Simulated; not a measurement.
# Phonons of SnS2 (Berndtite-2T, P-3m1) against volume, part 3 of 3

Wanted: Grüneisen parameters and pressure coefficients of the modes of SnS2 (Berndtite-2T, P-3m1).

DFT PBEsol+D3(BJ), scalar-relativistic, plane waves, PAW; PAW set soft_1.

So far, highest optical mode at the zone centre (no LO-TO term) (cm⁻¹): step 4 (zone-centre response at rest) 338.

The database entry behind the starting cell differs from later determinations by our own check (c about 0.5 % short), so it need not match the best structure at ambient conditions.

In doubt: the program warns that the response may not be converged on this k-mesh (step 8), which bears on the force constants and all frequencies.

## Step 6: Zone-centre modes of the member: 1.06 times the volume at rest

The zone-centre modes follow for 1.06 times the volume at rest, with the response to a field.

The input, input.yaml:

```yaml
crystal:
  lattice:
    - [3.6462831403, 0.0, 0.0]
    - [-1.8231415702, 3.1577738289, 0.0]
    - [0.0, 0.0, 5.8425736205]
  atoms:
    - { symbol: S, position: [0.3333333333, 0.6666666667, 0.2523190862] }
    - { symbol: S, position: [0.6666666667, 0.3333333333, 0.7476809138] }
    - { symbol: Sn, position: [0.0, 0.0, 0.0] }
kpoints:
  mp_grid: { grid: [12, 12, 8] }
hamiltonian:
  xc: pbesol
  dispersion: d3bj
  pseudopotentials: { kind: paw, paw: { folder: soft_1 }, xc_functional: pbe }
scf:
  occupations: { method: fixed }
output:
  eigenvalues: true
phonons:
  method: dfpt
  dielectric: true
  rigid_motions: translations
```

On the command line:

```
$ dft run input.yaml --threads 4 --pin off --max-ram 10240MiB --backend cpu --events-out ev --progress --plain --runs-dir out
```

Numbers of over 12 decimals in the logs are rounded to 6 here.

The program printed:

```text
[...]
Crystal: 3 atoms, lattice volume = 67.272 Å³
Basis set: ecut = 420 eV, 1315 PW (Γ), exchange–correlation on 50×50×80 points (8 copies of the dense FFT grid, shifted against one another)
Bands: 17, of which v1, the nominal top of the filled ones, is band 13 counted from 1 (12 counted from 0)
Symmetry: 12 space group operations
k-points: 320 of 1152 (irreducible under 2 space group operations, time reversal used)
[...]
SCF iter   1: F=—  HF=-7721.982794 eV  |F-HF|=—  |Δ(HF+E_count)|=         —  Δρ=3.09e-2  dr2=8.00e-1  ethr=3.10e-3  ⟨swp⟩=5.0  Hψ=26915  notcnv=0  defer=601
[...]
SCF iter  11: F=-7721.760610 eV  HF=-7721.760610 eV  |F-HF|=1.82e-12  |Δ(HF+E_count)|=  4.27e-11  Δρ=7.66e-8  dr2=6.75e-12  ethr=1.00e-12  ⟨swp⟩=9.9  Hψ=37696  notcnv=0
SCF 1 converged in 11 iterations: F = -7721.760610 eV  dr2 = 6.75e-12
[...]
Bands: 14, of which v1, the nominal top of the filled ones, is band 13 counted from 1 (12 counted from 0)
k-points: 312 of 1152 (irreducible under 4 space group operations)
[...]
Eigensolver: Dense (312 Hₖ)
SCF iter   1: F=—  HF=-7721.751645 eV  |F-HF|=—  |Δ(HF+E_count)|=         —  Δρ=1.09e-4  dr2=1.40e-6  ethr=1.00e-1
[...]
SCF iter   3: F=-7721.751648 eV  HF=-7721.751648 eV  |F-HF|=1.21e-9  |Δ(HF+E_count)|=   8.17e-7  Δρ=4.62e-6  dr2=1.48e-8  ethr=1.72e-9
SCF 1 converged in 3 iterations: F = -7721.751648 eV  dr2 = 1.48e-8
[...]
SCF converged after 11 iterations
Free energy (F): -7721.760610 eV
[...]
Internal energy: -7721.760610 eV  (E = F + TS)
E sigma→0 (E₀):  -7721.760610 eV
Fermi energy:    6.657694 eV
[...]
--- Band table (eV; the first three rows and the last of 320) ---
  k-point 0: bands = [... 9 lower, 5.9660, 6.2346, 6.2346, 6.6508, 8.4296, 10.1175, 11.9598, 11.9598]
  k-point 1: bands = [... 9 lower, 5.9459, 6.2630, 6.2630, 6.2881, 8.7062, 10.1319, 11.9158, 11.9158]
  k-point 2: bands = [... 9 lower, 5.9084, 5.9084, 6.3207, 6.3207, 9.1751, 10.1649, 11.8134, 11.8134]
  k-point 319: bands = [... 9 lower, 2.9872, 3.7992, 5.9919, 6.1849, 9.3935, 11.7195, 12.3940, 13.2995]
[...]
ASR residual: 5.199e-5 → 0.000e0 eV/Å²; symmetrization residual: 4.555e-6 eV/Å²
[...]
ASR residual per site (eV/Å²): 5.20e-5 5.20e-5 2.99e-5
  Γ frequencies (cm⁻¹): 0.00 0.00 0.00 205.04 205.04 206.11 206.11 306.24 337.52
  ε∞ (high-frequency dielectric tensor):
        8.888424     0.000000     0.000000
        0.000000     8.888424    -0.000000
        0.000000    -0.000000     6.743828
  ε⁰ (static dielectric tensor: ions relaxed, cell fixed):
       18.979799     0.000000     0.000000
        0.000000    18.979799    -0.000000
        0.000000    -0.000000     7.299547
  ε⁰ − ε∞ (ionic part):
       10.091375    -0.000000     0.000000
       -0.000000    10.091375    -0.000000
        0.000000    -0.000000     0.555719
[...]
Born effective charges Z* (e; rows j = field, columns β = displacement):
    site 0:
        -2.45701   -0.00000   -0.00000
         0.00000   -2.45701    0.00000
        -0.00000    0.00000   -0.94912
    site 1:
        -2.45701    0.00000   -0.00000
        -0.00000   -2.45701    0.00000
        -0.00000    0.00000   -0.94912
    site 2:
         4.91402   -0.00000    0.00000
         0.00000    4.91402   -0.00000
         0.00000   -0.00000    1.89825
  Z* charge neutrality: 1.937e-3 e pre-enforcement
  solved inside a basis spanned on kpoints, on 12×12×8 k-points, its susceptibility summed on 20×20×12: ε∞ is read to err by 3.0e-2, Z* by 2.1e-2 e (field_mesh: kpoints solves on kpoints); Z* is corrected for what the basis lacks
  optical modes at Γ without the LO–TO term, one row a degenerate level:
      ω (cm⁻¹)  modes    IR ((D/Å)²/amu)
        205.04      2            26.7629
        206.11      2             0.0000
        306.24      1             0.0000
        337.52      1             1.9968
  optical modes at Γ + LO–TO along q̂ = [1.0000, 0.0000, 0.0000]:
      ω (cm⁻¹)  modes    IR ((D/Å)²/amu)
        205.04      1            13.3815
        206.11      2             0.0000
        299.62      1            13.3815
        306.24      1             0.0000
        337.52      1             1.9968
  optical modes at Γ + LO–TO along q̂ = [0.0000, 1.0000, 0.0000]:
      ω (cm⁻¹)  modes    IR ((D/Å)²/amu)
        205.04      1            13.3815
        206.11      2             0.0000
        299.62      1            13.3815
        306.24      1             0.0000
        337.52      1             1.9968
  optical modes at Γ + LO–TO along q̂ = [0.0000, 0.0000, 1.0000]:
      ω (cm⁻¹)  modes    IR ((D/Å)²/amu)
        205.04      2            26.7629
        206.11      2             0.0000
        306.24      1             0.0000
        351.15      1             1.9968
```

Wall time 4.1 min (4 threads of AMD EPYC (Zen 3), shared host); peak memory 1.6 GiB; 15 min of CPU time.

This step gave:

```yaml
sum_rule_residual_before_enforcement: 5.20e-5 eV/Å²
miss_of_the_charge_sum_rule: 0.001937 e
estimated_error_of_the_dielectric_tensor: 0.02975
estimated_error_of_the_born_charges: 0.02067 e
highest_optical_mode_at_the_zone_centre_no_lo_to_term: 337.5 cm⁻¹
lowest_optical_zone_centre_mode: 205.0 cm⁻¹
mean_high_frequency_dielectric_constant: 8.174
largest_born_charge_third_of_the_trace: 3.909 e
mean_static_dielectric_constant: 15.09
top_of_the_zone_centre_spectrum_with_the_field: 351.1 cm⁻¹
```

Without the LO-TO term. Patterns of degenerate modes are one choice out of their space. The modes at Γ (shares of kinetic energy by element, %):

```csv
mode,frequency (cm⁻¹),symmetry,S %,Sn %
1,0.0,acoustic,35,65
2,0.0,acoustic,35,65
3,0.0,acoustic,35,65
4,205.0,Eu,65,35
5,205.0,Eu,65,35
6,206.1,Eg,100,0
7,206.1,Eg,100,0
8,306.2,A1g,100,0
9,337.5,A2u,65,35
```

Transverse modes. Lines of the infrared spectrum (strongest = 100):

```csv
position (cm⁻¹),relative intensity
205,100
206,0.0
306,0.0
338,7.5
```

Without the LO-TO term the lowest optical mode is real, 205 cm⁻¹, and the highest lies at 337.5 cm⁻¹.

## Step 7: A member of the series: 0.9 times the volume at rest

The cell is set to 0.9 times the volume at rest, and shape and atoms relax at that volume.

input.yaml, the sections that differ from step 6:

```yaml
crystal:
  lattice:
    - [3.5541073694, 0.0, 0.0]
    - [-1.7770536847, 3.0779472696, 0.0]
    - [0.0, 0.0, 5.2213226252]
  atoms:
    - { symbol: S, position: [0.3333333333, 0.6666666667, 0.2796198805] }
    - { symbol: S, position: [0.6666666667, 0.3333333333, 0.7203801195] }
    - { symbol: Sn, position: [0.0, 0.0, 0.0] }
scf:
  occupations: { method: gaussian, width: 0.02 }
output:
  forces: true
  stress: true
  eigenvalues: true
relax:
  adjacent_minimum: "off"
  f_tol: 0.001
  max_steps: 60
  cell: { stress_tol: 0.01, fix: [volume] }
# kpoints, hamiltonian: as in step 6
# phonons: removed
```

The program printed:

```text
[...]
Crystal: 3 atoms, lattice volume = 57.118 Å³
Basis set: ecut = 420 eV, 1115 PW (Γ), exchange–correlation on 48×48×72 points (8 copies of the dense FFT grid, shifted against one another)
Bands: 17, of which v1, the nominal top of the filled ones, is band 13 counted from 1 (12 counted from 0)
Symmetry: 12 space group operations
[...]
k-points: 131 of 1152
[...]
--- Relaxed structure (4 steps of the walk, 4 accepted, 1 SCFs on fresh bases) ---
[...]
cell:  # Å, volume = 57.1179 Å³
    - [3.565270, 0, -1.4265233331541166e-18]
    - [-1.782635, 3.087614, 7.132616665770597e-19]
    - [-2.095698801616385e-18, 0, 5.188679]
  atoms:
    - { symbol: S, position: [0.333333, 0.666667, 0.283187] }
    - { symbol: S, position: [0.666667, 0.333333, 0.716813] }
    - { symbol: Sn, position: [0, 0, 2.214381404860675e-19] }
[key lines of the parts left out:]
SCF converged after 6 iterations
Free energy (F): -7721.675777 eV
Fermi energy:    10.007352 eV
P = ⅓ Tr σ = 6.3095 GPa (63.095 kbar)
```

The job ended after 18 s (4 threads; peak memory 0.46 GiB; 60 s of CPU time).

Step by step:

```csv
step,energy less that of the first step (eV),largest force component (eV/Å),pressure (GPa),volume (Å³)
1,0.0000,0.2026,7.25,57.12
2,-0.0018,0.1500,5.84,57.12
3,-0.0037,0.0037,6.31,57.12
4,-0.0037,0.0004,6.31,57.12
5*,-0.0037,0.0004,6.31,57.12
```

Relaxation steps marked * repeat the geometry before them on a plane-wave basis chosen anew for their cell, so energy and pressure can jump there.

Forces are held to the 12 operations that the run works with; a distortion that breaks them can't arise in this run.

```csv
"conventional cell, symmetrised",before,after,change
a (Å),3.554,3.565,+0.3 %
b (Å),3.554,3.565,+0.3 %
c (Å),5.221,5.189,-0.6 %
volume (Å³/atom),19.04,19.04,-0.0 %
```

The atoms that moved most (Å, as changes of fractional coordinates times the final cell):

```csv
atom,dx,dy,dz,length
S1,0.000,0.000,0.019,0.019
S2,0.000,0.000,-0.019,0.019
```

Final coordinates:

```cif
data_structure
_symmetry_space_group_name_H-M 'P 1'
_symmetry_Int_Tables_number 1
_cell_length_a 3.5653
_cell_length_b 3.5653
_cell_length_c 5.1887
_cell_angle_alpha 90.000
_cell_angle_beta 90.000
_cell_angle_gamma 120.000
_cell_volume 57.12
loop_
_atom_site_label
_atom_site_type_symbol
_atom_site_fract_x
_atom_site_fract_y
_atom_site_fract_z
_atom_site_occupancy
S1 S 0.33333 0.66667 0.28319 1
S2 S 0.66667 0.33333 0.71681 1
Sn3 Sn 0.00000 0.00000 0.00000 1
```

This step gave:

| Item | Value |
| --- | --- |
| pressure | 6.309 GPa |
| gap on the k-mesh | 0.4483 eV |
| volume per atom | 19.04 Å³ |

The largest force component left is 0.38 meV/Å, at a pressure of 6.31 GPa.

## Step 8: Zone-centre modes of the member: 0.9 times the volume at rest

The zone-centre modes follow for 0.9 times the volume at rest, with the response to a field.

input.yaml, the sections that differ from step 7:

```yaml
crystal:
  lattice:
    - [3.5652698243, 0.0, 0.0]
    - [-1.7826349121, 3.0876142392, 0.0]
    - [0.0, 0.0, 5.1886790706]
  atoms:
    - { symbol: S, position: [0.3333333333, 0.6666666667, 0.2831873145] }
    - { symbol: S, position: [0.6666666667, 0.3333333333, 0.7168126855] }
    - { symbol: Sn, position: [0.0, 0.0, 0.0] }
scf:
  occupations: { method: fixed }
output:
  eigenvalues: true
phonons:
  method: dfpt
  dielectric: true
  rigid_motions: translations
# kpoints, hamiltonian: as in step 7
# relax: removed
```

The program printed:

```text
[...]
Crystal: 3 atoms, lattice volume = 57.118 Å³
Basis set: ecut = 420 eV, 1103 PW (Γ), exchange–correlation on 48×48×72 points (8 copies of the dense FFT grid, shifted against one another)
Bands: 17, of which v1, the nominal top of the filled ones, is band 13 counted from 1 (12 counted from 0)
Symmetry: 12 space group operations
k-points: 320 of 1152 (irreducible under 2 space group operations, time reversal used)
[...]
optical modes at Γ + LO–TO along q̂ = [1.0000, 0.0000, 0.0000]:
      ω (cm⁻¹)  modes    IR ((D/Å)²/amu)
[...]
optical modes at Γ + LO–TO along q̂ = [0.0000, 1.0000, 0.0000]:
      ω (cm⁻¹)  modes    IR ((D/Å)²/amu)
[...]
optical modes at Γ + LO–TO along q̂ = [0.0000, 0.0000, 1.0000]:
      ω (cm⁻¹)  modes    IR ((D/Å)²/amu)
        226.88      2            28.0106
        257.24      2             0.0000
        335.14      1             0.0000
        368.59      1             5.2489
[key lines of the parts left out:]
SCF converged after 10 iterations
Free energy (F): -7721.675777 eV
Fermi energy:    9.782717 eV
```

It took 3.1 min on 4 threads; peak memory 1.9 GiB.

This step gave:

* sum-rule residual before enforcement: 4.88e-5 eV/Å²
* miss of the charge sum rule: 0.001628 e
* estimated error of the dielectric tensor: 0.04632
* estimated error of the Born charges: 0.02386 e
* highest optical mode at the zone centre (no LO-TO term): 346.7 cm⁻¹
* lowest optical zone-centre mode: 226.9 cm⁻¹
* mean high-frequency dielectric constant: 11.64
* largest Born charge (third of the trace): 4.377 e
* mean static dielectric constant: 18.96
* top of the zone-centre spectrum with the field: 368.6 cm⁻¹

Without the LO-TO term. Patterns of degenerate modes are one choice out of their space. Modes at Γ, with each element's share of the kinetic energy:

```csv
mode,frequency (cm⁻¹),symmetry,S %,Sn %
1,0.0,acoustic,35,65
2,0.0,acoustic,35,65
3,0.0,acoustic,35,65
4,226.9,Eu,65,35
5,226.9,Eu,65,35
6,257.2,Eg,100,0
7,257.2,Eg,100,0
8,335.1,A1g,100,0
9,346.7,A2u,65,35
```

Displacements in mode 4 (226.9 cm⁻¹), the largest set to 1:
```
S1  -1.00  0.03  0.00
S2  -1.00  0.03  0.00
Sn3  0.54 -0.01  0.00
```

Displacements in mode 6 (257.2 cm⁻¹), the largest set to 1:
```
S1   1.00 -0.23  0.00
S2  -1.00  0.23  0.00
Sn3  0.00  0.00  0.00
```

Transverse modes. Lines of the infrared spectrum (strongest = 100):

```csv
position (cm⁻¹),label,relative intensity
227,Eu,100
257,Eg,0.0
335,A1g,0.0
347,A2u,19
```

Without the LO-TO term the lowest optical mode is real, 227 cm⁻¹, and the highest lies at 346.7 cm⁻¹.

The log warns of the k mesh: “the force constants stand on the 12×12×8 k-mesh, whose period is 11.90 times the interband length at k = (0.0000, 0.0000, 0.0000), direct gap 1.477 eV, under 14: take them and everything formed from them as unconverged”. So the frequencies of this run count as unconverged too.

## Step 9: The series together

The members are set side by side, also those not shown above.

Each row is one cell with its response, relaxed at fixed volume as far as symmetry leaves anything free; energies are extrapolated to zero smearing, and E0 is that at rest; the axis is the Cartesian z axis of the cell; shape and atoms are relaxed in each cell where symmetry leaves them free. State of the crystal along the series:

```csv
volume ratio,V (Å³/atom),pressure (GPa),E - E0 (meV/atom),first cell vector (Å),third cell vector (Å),gap on mesh (eV),ε∞ along the axis,"ε∞ across the axis, mean",ε0 along the axis,"ε0 across the axis, mean","largest Born charge in size, a third of the trace (e)","top mode with the field, highest of q along x, y and z (cm⁻¹)"
0.9,19.04,6.309,35.43,3.565,5.189,0.4483,12.51,11.21,14.14,21.37,4.377,368.6
0.92,19.46,4.572,21.13,3.58,5.26,0.6271,11.73,10.86,13.18,21.13,4.313,364.9
0.94,19.89,3.099,11.06,3.594,5.334,0.7455,10.95,10.53,12.23,20.86,4.249,361.7
0.96,20.31,1.861,4.567,3.606,5.41,0.8237,10.17,10.21,11.3,20.58,4.186,359
0.98,20.73,0.8345,1.055,3.617,5.49,0.9083,9.417,9.908,10.4,20.28,4.124,356.6
0.99,20.94,0.3896,0.2519,3.622,5.531,0.9518,9.052,9.766,9.969,20.13,4.095,355.6
1,21.16,-6.93e-4,0,3.626,5.573,0.9982,8.63,9.624,9.483,19.97,4.066,354.8
1.02,21.58,-0.6763,0.9329,3.634,5.66,1.092,7.995,9.362,8.736,19.65,4.01,353.2
1.04,22,-1.199,3.439,3.641,5.75,1.189,7.346,9.117,7.988,19.32,3.958,352
1.06,22.42,-1.593,7.149,3.646,5.843,1.286,6.744,8.888,7.3,18.98,3.909,351.1
```

Without the LO-TO term; each mode is tracked from rest by its pattern, and modes that stay within 0.3 cm⁻¹ of each other stand once; shape and atoms are relaxed in each cell where symmetry leaves them free. Optical modes along the series:

```csv
V (Å³/atom),mode 4 Eu (cm⁻¹),mode 6 Eg (cm⁻¹),mode 8 A1g (cm⁻¹),mode 9 A2u (cm⁻¹)
19.04,226.9,257.2,335.1,346.7
19.46,222.6,248.6,329.6,344.2
19.89,218.8,240.5,324.7,342.2
20.31,215.5,233.1,320.4,340.6
20.73,212.6,226.3,316.6,339.4
20.94,211.3,223.2,314.9,338.9
21.16,210.2,220.2,313.4,338.5
21.58,208.1,214.8,310.6,337.9
22,206.4,210.1,308.2,337.6
22.42,205,206.1,306.2,337.5
```

From cubic fits (parabolas where under five rows exist) of ln ω and P against ln V through the rows within about 4 % of rest: γ = −d ln ω / d ln V and dω/dP = γ ω / B. Slopes at rest:

```csv
mode,fitted frequency at rest (cm⁻¹),Grüneisen parameter γ,dω/dP (cm⁻¹/GPa)
mode 4 Eu,210.1,0.54,3
mode 6 Eg,220.2,1.31,7.66
mode 8 A1g,313.4,0.48,4.02
mode 9 A2u,338.5,0.11,0.98
```

## Step 10: What came out

| Item | Value |
| --- | --- |
| members | 10 |
| highest optical mode at the zone centre (no LO-TO term), at rest | 338.5 cm⁻¹ |
| bulk modulus at rest | 37.5 GPa |
| mode 4 Eu, γ | 0.54 |
| mode 6 Eg, γ | 1.31 |
| mode 8 A1g, γ | 0.48 |
| mode 9 A2u, γ | 0.11 |

In words: The series spans -1.6 to 6.3 GPa, and the slope at rest gives a bulk modulus of 38 GPa. Among the modes in the table of slopes γ runs from 0.11 (mode 9 A2u) to 1.31 (mode 6 Eg). ε∞ along z is 8.63 at rest, with d ln ε∞ / d ln V = -4.15. One k mesh and one cutoff serve the ground states and modes of all volumes; the field response picks its own mesh. With the field response the log warns that the k mesh is coarse for the force constants too, so the frequencies are to be taken as unconverged. These are harmonic frequencies at zero temperature: anharmonic shifts, linewidths and thermal expansion are left out. Spin-orbit coupling is left out, which can matter for the heavy elements here. In the phonons the program holds the C6 weights of the dispersion term fixed, leaving out their change with coordination. The PAW files were made for PBE; the program adapts parts of them to the functional of the run, but their partial waves stay those of PBE, an approximation that was not tested in this session. Only the zone centre was solved, so an instability at another wavevector cannot show here.

Comparison with the measured values:

```
              quantity  measured  PBEsol+D3(BJ), PAW; PAW set soft_1
lattice constant a (Å)      3.67                      3.626 (-1.2 %)
lattice constant c (Å)      5.89                      5.573 (-5.4 %)
```

Measured values from pmc:8069899 (2021).

**Verdict.** The lattice constant a is off by -1.2 %: fair agreement. The lattice constant c is off by -5.4 %: a clear miss. The grades are ours: good and fair within 0.7 and 1.5 % for the lattice constant a and 0.8 and 2 % for the lattice constant c. Zero-point motion and thermal expansion are not in the computed lattice constants. Limits of convergence are named above.

[Logs are printed without paths, hosts, clocks, repeated set-up lines and the standing remarks that a program may print on its own settings, such as how far it seeks lower states.]

[Hosts, paths, dates, database ids (printed as entryN), source tags and the programs' standing remarks are cut or masked in the printed files.]
